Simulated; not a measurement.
# Quasiparticle gap of GaS (layers cut from the bulk crystal), part 2 of 3

How far does one-shot GW move the PBEsol gap of GaS (layers cut from the bulk crystal)?

PBEsol, then G0W0 on it, plane waves, PAW. Known limits of the many-body steps: not at the basis limit; coarse mesh for a sheet; no spin-orbit coupling.

So far: The structure; Relaxing the structure.

## Step 3: Bands along the symmetry lines

Levels along a band path, at the cheap level, show where the edges lie and whether the meshes to come will hold them.

This step: DFT, PBEsol, plane waves, PAW; PAW set soft_1.

The cell differs from the one that the last finished run ended in (c 68.300 → 62.400 Å).

File input.yaml:

```yaml
crystal:
  lattice:
    - [3.546682713, 0.0, 0.0]
    - [-1.7733413565, 3.0715173286, 0.0]
    - [0.0, 0.0, 62.4]
  atoms:
    - { symbol: S, position: [0.7619484633, 0.2380515367, 0.3430951414] }
    - { symbol: Ga, position: [0.0952817967, 0.9047182033, 0.3605899108] }
    - { symbol: Ga, position: [0.0952817967, 0.9047182033, 0.3993450493] }
    - { symbol: S, position: [0.42861513, 0.57138487, 0.4167688374] }
    - { symbol: S, position: [0.0952817967, 0.9047182033, 0.4632250807] }
    - { symbol: Ga, position: [0.42861513, 0.57138487, 0.4806389071] }
    - { symbol: Ga, position: [0.42861513, 0.57138487, 0.5193610929] }
    - { symbol: S, position: [0.7619484633, 0.2380515367, 0.5367749193] }
    - { symbol: S, position: [0.42861513, 0.57138487, 0.5832311626] }
    - { symbol: Ga, position: [0.7619484633, 0.2380515367, 0.6006549507] }
    - { symbol: Ga, position: [0.7619484633, 0.2380515367, 0.6394100892] }
    - { symbol: S, position: [0.0952817967, 0.9047182033, 0.6569048586] }
  periodic: [true, true, false]
kpoints:
  mp_grid: { grid: [6, 6, 1] }
  band_path:
    path:
      - [0, 0, 0]
      - [0.5, 0, 0]
      - [0.3333333333333, 0.3333333333333, 0]
      - [0, 0, 0]
    npoints: 10
hamiltonian:
  xc: pbesol
  pseudopotentials: { kind: paw, paw: { folder: soft_1 }, xc_functional: pbe }
scf:
  occupations: { method: fermi_dirac, width: 0.02 }
  n_extra_bands: 8
output:
  eigenvalues: true
  forces: true
  stress: true
  write_density: true
  write_potential: true
  elf: true
  volumetric_format: npy
```

Command:

```console
> dft run input.yaml --threads 4 --pin off --max-ram 17510MiB --backend cpu --events-out ev --progress --plain --runs-dir out
```

Numbers of over 12 decimals in the logs are rounded to 6 here.

What it wrote:

```text
[...]
Crystal: 12 atoms, lattice volume = 679.767 Å³
Basis set: ecut = 420 eV, 13163 PW (Γ), exchange–correlation on 48×48×864 points (8 copies of the dense FFT grid, shifted against one another)
Bands: 65, of which v1, the nominal top of the filled ones, is band 57 counted from 1 (56 counted from 0)
Symmetry: 12 space group operations
[...]
k-points: 7 of 36
[...]
SCF iter   1: F=—  HF=-27777.508658 eV  |F-HF|=—  |Δ(HF+E_count)|=         —  Δρ=2.59e-2  dr2=4.72e0  ethr=3.10e-3  ⟨swp⟩=12.6  Hψ=2702  notcnv=0
[...]
SCF iter  11: F=-27776.318414 eV  HF=-27776.318414 eV  |F-HF|=8.16e-9  |Δ(HF+E_count)|=   1.82e-8  Δρ=8.86e-7  dr2=5.00e-9  ethr=8.77e-11  ⟨swp⟩=26.7  Hψ=5333  notcnv=0
SCF 1 converged in 11 iterations: F = -27776.318414 eV  dr2 = 5.00e-9
[...]
NSCF: frozen V_eff on 31 k-points
SCF converged after 11 iterations
Free energy (F): -27776.318414 eV
[...]
Internal energy: -27776.318414 eV  (E = F + TS)
E sigma→0 (E₀):  -27776.318414 eV
Fermi energy:    -4.808100 eV
[...]
--- Forces (eV/Å), atoms counted from 1 ---
  atom   1  S     -0.00000000    -0.00000000    -0.06110116
  atom   2  Ga     0.00000000    -0.00000000    -0.04433283
  atom   3  Ga     0.00000000     0.00000000    -0.02944307
  atom   4  S      0.00000000     0.00000000    -0.00623008
  atom   5  S      0.00000000    -0.00000000    -0.00015321
  atom   6  Ga     0.00000000    -0.00000000     0.01286617
  atom   7  Ga     0.00000000     0.00000000    -0.01286617
  atom   8  S      0.00000000     0.00000000     0.00015321
  atom   9  S      0.00000000    -0.00000000     0.00623008
  atom  10  Ga    -0.00000000    -0.00000000     0.02944307
  atom  11  Ga     0.00000000     0.00000000     0.04433283
  atom  12  S      0.00000000     0.00000000     0.06110116
  max |Σ_I F_I| component: 1.39e-17 eV/Å
--- 2D stress c σ (N/m, compression-positive) ---
        4.100907      -0.000000       0.000000
       -0.000000       4.100907       0.000000
        0.000000       0.000000       0.000000
  P = ½ c Tr σ = 4.1009 N/m
--- Band table (eV; the first three rows and the last of 7) ---
  k-point 0: bands = [... 53 lower, -6.9234, -6.8966, -6.3011, -5.6675, -3.7142, -3.4294, -3.1822, -2.6049, ... 4 higher]
  k-point 1: bands = [... 53 lower, -7.2704, -6.5575, -6.1682, -5.7877, -2.7857, -2.7008, -2.5967, -2.0249, ... 4 higher]
  k-point 2: bands = [... 53 lower, -7.8659, -6.7519, -6.6616, -6.5955, -3.7154, -3.4715, -3.2481, -2.9367, ... 4 higher]
  k-point 6: bands = [... 53 lower, -8.1952, -7.5739, -7.5739, -7.4937, -3.2447, -3.2447, -2.9515, -2.8665, ... 4 higher]
```

Wall time 19 s (4 threads of Arm Neoverse V2, shared host); peak memory 1.6 GiB.

The column dr2 measures how far the density is from self-consistency, as an energy; F and HF (Harris–Foulkes) agree once it is small.

Numbers from this step:

* filled bands: 57
* gap: 1.733 eV
* valence top at: k = (0.033, 0.033, 0.000)
* conduction bottom at: M
* least direct gap: 1.953 eV
* cell height: 62.40 Å
* thickness between outer atoms: 19.58 Å
* ionisation potential (top face): 5.660 eV
* electron affinity (top face): 3.927 eV

The gap is indirect, with the least direct gap 0.22 eV higher.

The electronic bands at the labelled points (eV, zero at the top of the highest nominally filled band):

| point | band 54 | band 55 | band 56 | band 57 | band 58 | band 59 | band 60 | band 61 |
| --- | --- | --- | --- | --- | --- | --- | --- | --- |
| Γ | -1.26 | -1.24 | -0.64 | -0.01 | 1.95 | 2.23 | 2.48 | 3.05 |
| halfway | -1.92 | -0.85 | -0.65 | -0.47 | 2.39 | 2.58 | 2.78 | 3.23 |
| M | -2.46 | -1.82 | -1.60 | -1.37 | 1.73 | 1.87 | 2.04 | 2.22 |
| halfway | -2.53 | -1.92 | -1.65 | -1.40 | 2.20 | 2.34 | 2.48 | 2.91 |
| K | -2.54 | -1.91 | -1.91 | -1.83 | 2.41 | 2.41 | 2.71 | 2.79 |
| halfway | -2.36 | -0.81 | -0.70 | -0.63 | 3.06 | 3.19 | 3.35 | 3.38 |
| Γ | -1.26 | -1.24 | -0.64 | -0.01 | 1.95 | 2.23 | 2.48 | 3.05 |

ELF in the ca plane at fractional y = 0.238, with atoms of S and Ga within 0.2 Å of it. It is the smooth field of the valence electrons, not physical close to the nuclei.

Ten even steps from '0' (0.00) to '9' (0.93), each cell a mean:
```
00000000000000136899768852100011111000001111
00000000000000247999205762000000000000000000
00000000000000247999315862000000000000000000
00000000000000135899878852100111221100001121
00000000000000012467887532222223555420024554
00000000000000000012343222443234687630157876
00000000000000000000112223454334788740158886
00000000000000000123454322343224677630147776
00000000000000013578888632222223454310024444
```
Columns run along c (16.0 Å, from fractional 0.22 to 0.48 of the cell), rows up along a (3.5 Å). Atoms in or near the plane, at fractional coordinates: S at (0.34, 0.76).

Electrostatic potential energy in the ca plane at fractional y = 0.238, with atoms of S and Ga within 0.2 Å of it. With pseudopotentials it is smooth inside the atoms' cores, unlike the true potential.

Values in eV, 5 rows by 16 columns, each cell a mean:
```
  0   0   0   0   0   0  -5 -28 -17  -2  -3  -3  -2  -1  -1  -3
  0   0   0   0   0   0  -5 -28 -17  -2  -3  -3  -2  -1  -1  -2
  0   0   0   0   0   0  -1 -11  -8  -4  -4  -6  -4  -1  -2  -6
  0   0   0   0   0   0  -1  -3 -10  -7  -6 -11  -8  -2  -4 -10
  0   0   0   0   0   0  -1  -8  -8  -5  -5  -7  -5  -1  -3  -6
```
Columns run along c (16.0 Å, from fractional 0.22 to 0.48 of the cell; values clipped at the 3rd and 97th percentile), rows up along a (3.5 Å). Atoms in or near the plane, at fractional coordinates: S at (0.34, 0.76).

## Step 4: One-shot GW

G0W0 replaces the xc potential by the self-energy, built once from these orbitals. Only a window of levels is corrected, while the sums run over the empty bands that the input names. This step takes PAW set soft_1 files.

This step: G0W0 on PBEsol, plane waves, PAW; PAW set soft_1.

Edit input.yaml of step 3 so:

```diff
@@ -21,9 +21,2 @@
   mp_grid: { grid: [6, 6, 1] }
-  band_path:
-    path:
-      - [0, 0, 0]
-      - [0.5, 0, 0]
-      - [0.3333333333333, 0.3333333333333, 0]
-      - [0, 0, 0]
-    npoints: 10
 hamiltonian:
@@ -32,11 +25,9 @@
 scf:
-  occupations: { method: fermi_dirac, width: 0.02 }
-  n_extra_bands: 8
-output:
-  eigenvalues: true
-  forces: true
-  stress: true
-  write_density: true
-  write_potential: true
-  elf: true
-  volumetric_format: npy
+  occupations: { method: fixed }
+  convergence: { dr2_threshold: 1.0e-10 }
+gw:
+  n_empty_bands: 545
+  ecut_chi: 50.0
+  qp_bands: [v4, c4]
+  qp_kpoints: band_edges
+  screening: { model: contour_deformation }
```

What it wrote:

```text
[...]
Crystal: 12 atoms, lattice volume = 679.767 Å³
Basis set: ecut = 420 eV, 13163 PW (Γ)
Bands: 69, of which v1, the nominal top of the filled ones, is band 57 counted from 1 (56 counted from 0)
Symmetry: 12 space group operations
[...]
k-points: 7 of 36
[...]
SCF iter   1: F=—  HF=-27777.504446 eV  |F-HF|=—  |Δ(HF+E_count)|=         —  Δρ=2.58e-2  dr2=4.65e0  ethr=3.10e-3  ⟨swp⟩=7.0  Hψ=2269  notcnv=0  defer=61
[...]
SCF iter  15: F=-27776.318474 eV  HF=-27776.318474 eV  |F-HF|=1.81e-9  |Δ(HF+E_count)|=  4.91e-10  Δρ=2.07e-8  dr2=6.18e-12  ethr=1.00e-12  ⟨swp⟩=3.6  Hψ=1247  notcnv=0
SCF 1 converged in 15 iterations: F = -27776.318474 eV  dr2 = 6.18e-12
[...]
G₀W₀ screening: q 1/7
[... further progress lines ...]
SCF converged after 15 iterations
Free energy (F): -27776.318474 eV
[...]
Internal energy: -27776.318474 eV  (E = F + TS)
E sigma→0 (E₀):  -27776.318474 eV
Fermi energy:    -5.667398 eV
[...]
--- Band table (eV; the first three rows and the last of 7) ---
  k-point 0: bands = [... 53 lower, -6.9233, -6.8965, -6.3010, -5.6674, -3.7140, -3.4293, -3.1821, -2.6048, ... 8 higher]
  k-point 1: bands = [... 53 lower, -7.2703, -6.5574, -6.1681, -5.7876, -2.7856, -2.7006, -2.5965, -2.0248, ... 8 higher]
  k-point 2: bands = [... 53 lower, -7.8658, -6.7518, -6.6615, -6.5954, -3.7153, -3.4714, -3.2480, -2.9366, ... 8 higher]
  k-point 6: bands = [... 53 lower, -8.1951, -7.5738, -7.5738, -7.4936, -3.2446, -3.2446, -2.9514, -2.8664, ... 8 higher]
  ° read free of the cell's end (the report's vacuum.weakly_bound_levels)
--- G₀W₀: contour deformation, 6 samples at zero and on the imaginary axis and 2 off it, 36 q-points, 545 empty bands' worth ---
  eigenvalues of the whole cell's RPA ε∞ on this k-mesh (on a slab, of 1 + 4πα/V) = 1.2982, 3.2631, 3.2631; static W/v taken at q = 0 is 0.400944
  bands read: the sum over 602 bands ends inside a degenerate multiplet in 2 slots, whose members it reads at an even weight; the widest, k=0: bands 602 to 603 (counted from 1) at 1/2 each
  gw.qp_kpoints: band_edges: 7 of 7 stored k-points solved, in 1 pass; an edge of the gap read off the rows below is read off those points alone
    ik  band        ε_KS         Σx   Σc(E_QP)       V_xc       Z   E_QP_lin       E_QP  E_QP is
     0    54     -6.9233   -19.3618     2.2620   -16.7407  0.7647    -7.2842    -7.2824  root
     0    55     -6.8965   -16.5021     1.9431   -14.0646  0.7612    -7.3955    -7.3909  root
     0    56     -6.3010   -16.7214     1.7397   -14.5558  0.7665    -6.7295    -6.7269  root
     0    57     -5.6674   -17.1391     1.5869   -15.2842  0.7721    -5.9362    -5.9354  root
     0    58     -3.7140   -10.4085    -3.4877   -14.8299  0.7917    -2.7697    -2.7803  root
     0    59     -3.4293   -10.4292    -3.4688   -14.8845  0.7870    -2.4295    -2.4428  root
     0    60     -3.1821   -10.3652    -3.6214   -14.9899  0.7857    -2.1649    -2.1789  root
     0    61     -2.6048    -8.8042    -3.9000   -13.6697  0.7922    -1.6258    -1.6393  root
     1    54     -7.2703   -19.1370     2.3420   -16.4113  0.7624    -7.6563    -7.6541  root
     1    55     -6.5574   -16.6605     1.8838   -14.3213  0.7660    -7.0158    -7.0127  root
     1    56     -6.1681   -17.0404     1.8137   -14.8132  0.7671    -6.5839    -6.5815  root
     1    57     -5.7876   -17.4605     1.7494   -15.3927  0.7705    -6.1071    -6.1059  root
     1    58     -2.7856    -9.6214    -3.7075   -14.3007  0.7855    -1.7999    -1.8138  root
     1    59     -2.7006    -9.6470    -3.7012   -14.3549  0.7827    -1.6779    -1.6940  root
     1    60     -2.5965    -9.8366    -3.7654   -14.6276  0.7814    -1.5542    -1.5710  root
     1    61     -2.0248    -9.0606    -3.9176   -13.9851  0.7788    -0.9998    -1.0181  root
     2    54     -7.8658   -18.8622     2.5079   -15.9268  0.7571    -8.2964    -8.2933  root
     2    55     -6.7518   -16.6961     1.8630   -14.4308  0.7662    -7.1566    -7.1542  root
     2    56     -6.6615   -16.8812     1.8711   -14.5841  0.7646    -7.0902    -7.0874  root
     2    57     -6.5954   -17.0977     1.9140   -14.7872  0.7657    -6.9940    -6.9918  root
     2    58     -3.7153    -7.9389    -3.4415   -12.0335  0.7955    -3.0571    -3.0623  root
     2    59     -3.4714    -8.3163    -3.4384   -12.4915  0.7909    -2.7274    -2.7347  root
     2    60     -3.2480    -9.0675    -3.5200   -13.4438  0.7877    -2.3816    -2.3918  root
     2    61     -2.9366    -8.5346    -3.5766   -12.9376  0.7866    -2.1001    -2.1102  root
     3    54     -8.1233   -18.7644     2.5841   -15.7366  0.7544    -8.5705    -8.5669  root
     3    55     -7.4815   -16.7348     2.2309   -14.0496  0.7542    -7.9396    -7.9358  root
     3    56     -7.2579   -16.7600     2.0817   -14.2132  0.7576    -7.7267    -7.7229  root
     3    57     -7.0334   -16.9236     1.9951   -14.5161  0.7634    -7.4484    -7.4458  root
     3    58     -3.9269    -8.1773    -3.2967   -12.0000  0.7941    -3.3978    -3.4010  root
     3    59     -3.7873    -9.2761    -3.4189   -13.6058  0.7930    -2.8665    -2.8765  root
     3    60     -3.6182    -8.6644    -3.3130   -12.6130  0.7888    -2.9774    -2.9827  root
     3    61     -3.4359    -9.0441    -3.4724   -13.4376  0.7886    -2.5031    -2.5150  root
     4    54     -8.0219   -18.0241     2.7109   -14.8418  0.7390    -8.4974    -8.4933  root
     4    55     -6.4683   -16.9323     1.8517   -14.6709  0.7677    -6.8803    -6.8780  root
     4    56     -6.3644   -17.1645     1.8719   -14.8825  0.7658    -6.7769    -6.7745  root
     4    57     -6.2937   -17.3287     1.8878   -15.0738  0.7673    -6.6626    -6.6608  root
     4    58     -2.5982    -8.2659    -3.6275   -12.6191  0.7856    -1.8645    -1.8726  root
     4    59     -2.4664    -8.3990    -3.6282   -12.7978  0.7820    -1.6857    -1.6958  root
     4    60     -2.3083    -8.6873    -3.6812   -13.1523  0.7797    -1.5139    -1.5246  root
     4    61     -2.2756   -10.3500    -3.7950   -15.2425  0.7743    -1.1568    -1.1781  root
[...]
5    58     -3.3124    -8.0824    -3.4341   -12.1018  0.7899    -2.7226    -2.7271  root
     5    59     -3.1736    -8.0963    -3.4236   -12.1618  0.7867    -2.5259    -2.5318  root
     5    60     -3.0354    -8.3549    -3.4725   -12.5224  0.7858    -2.3336    -2.3404  root
     5    61     -2.7179    -9.7664    -3.6130   -14.3229  0.7820    -1.7609    -1.7745  root
     6    54     -8.1951   -17.7870     2.8420   -14.3821  0.7252    -8.7664    -8.7580  root
     6    55     -7.5738   -16.3277     1.9410   -13.9250  0.7647    -8.0391    -8.0356  root
     6    56     -7.5738   -16.3277     1.9410   -13.9250  0.7647    -8.0391    -8.0356  root
     6    57     -7.4936   -16.5397     1.9799   -14.1395  0.7668    -7.9167    -7.9140  root
     6    58     -3.2446    -7.1077    -3.4929   -11.1537  0.7924    -2.6876    -2.6916  root
     6    59     -3.2446    -7.1077    -3.4929   -11.1537  0.7924    -2.6876    -2.6916  root
     6    60     -2.9514    -7.6192    -3.5232   -11.7827  0.7861    -2.3050    -2.3111  root
     6    61     -2.8664    -7.5087    -3.5126   -11.6419  0.7840    -2.2399    -2.2459  root
```

It took 14 min on 4 threads; peak memory 5.8 GiB.

This step gave:

| Property | Result |
| --- | --- |
| bands summed | 602 |
| plane waves in the screening matrix | 515 |
| q-points in the mesh | 36 |
| G0W0 gap on the mesh | 2.534 eV |
| k of the valence top | 0, 0, 0 |
| k of the conduction bottom | 0, -0.5, 0 |
| starting gap on the mesh | 1.740 eV |
| Z at the valence top | 0.7721 |
| Z at the conduction bottom | 0.7941 |
| least direct G0W0 gap on the computed points | 3.155 eV |

The gap on the mesh goes from 1.74 eV to 2.53 eV, a correction of +0.79 eV. Between the two edge states, bare exchange in place of the xc potential would open the gap by 5.68 eV, and correlation takes back 4.88 eV.

Limits: finite bands, cutoff and mesh; coarse mesh for a sheet; no spin-orbit coupling. v1 is the top filled band, c1 the lowest empty one. The levels before and after the correction (eV, zero at the valence-band top of each column):

|  | conduction bottom | valence top |
| --- | --- | --- |
| Kohn-Sham | 1.74 | 0.00 |
| G0W0 | 2.53 | 0.00 |

|  | level | occupation | energy (eV) |
| --- | --- | --- | --- |
| Kohn-Sham | Γ v3 | 2 | -1.229 |
| Kohn-Sham | Γ v2 | 2 | -0.634 |
| Kohn-Sham | Γ v1 | 2 | 0.000 |
| Kohn-Sham | Γ c1 | 0 | 1.953 |
| Kohn-Sham | Γ c2 | 0 | 2.238 |
| Kohn-Sham | Γ c3 | 0 | 2.485 |
| Kohn-Sham | (0 -0.5 0) v3 | 2 | -1.814 |
| Kohn-Sham | (0 -0.5 0) v2 | 2 | -1.590 |
| Kohn-Sham | (0 -0.5 0) v1 | 2 | -1.366 |
| Kohn-Sham | (0 -0.5 0) c1 | 0 | 1.740 |
| Kohn-Sham | (0 -0.5 0) c2 | 0 | 1.880 |
| Kohn-Sham | (0 -0.5 0) c3 | 0 | 2.049 |
| G0W0 | Γ v3 | 2 | -1.456 |
| G0W0 | Γ v2 | 2 | -0.791 |
| G0W0 | Γ v1 | 2 | 0.000 |
| G0W0 | Γ c1 | 0 | 3.155 |
| G0W0 | Γ c2 | 0 | 3.493 |
| G0W0 | Γ c3 | 0 | 3.756 |
| G0W0 | (0 -0.5 0) v3 | 2 | -2.000 |
| G0W0 | (0 -0.5 0) v2 | 2 | -1.788 |
| G0W0 | (0 -0.5 0) v1 | 2 | -1.510 |
| G0W0 | (0 -0.5 0) c1 | 0 | 2.534 |
| G0W0 | (0 -0.5 0) c2 | 0 | 3.059 |
| G0W0 | (0 -0.5 0) c3 | 0 | 2.953 |

How the two edges are built up, in eV (the quasiparticle level is the starting level plus Σx plus Σc less Vxc):

| run | edge | start | Σx | Σc | Vxc | Z | QP |
| --- | --- | --- | --- | --- | --- | --- | --- |
| G0W0 | valence top | -5.67 | -17.14 | 1.59 | -15.28 | 0.77 | -5.94 |
| G0W0 | conduction bottom | -3.93 | -8.18 | -3.30 | -12.00 | 0.79 | -3.40 |

The mesh misses an edge: the PBEsol gap is 1.74 eV on it and 1.73 eV over path and its own mesh together. Taking the shift of +0.79 eV as rigid gives 2.53 eV for the zone.

(Continued in part 3 of 3.)

[Paths, hosts, dates, memory and timing lines, banners, echoed tables and standing remarks are left out of the program output.]

[Logs are printed without paths, hosts, clocks, repeated set-up lines and the standing remarks that a program may print on its own settings, such as how far it seeks lower states.]

[Runs of the session that timed out or met a known fault of the program may be left out.]

[Cells called generated may have been cut or substituted from an entry of the Crystallography Open Database or the Materials Project.]

[Hosts, paths, dates, database ids (printed as entryN), source tags and the programs' standing remarks are cut or masked in the printed files.]
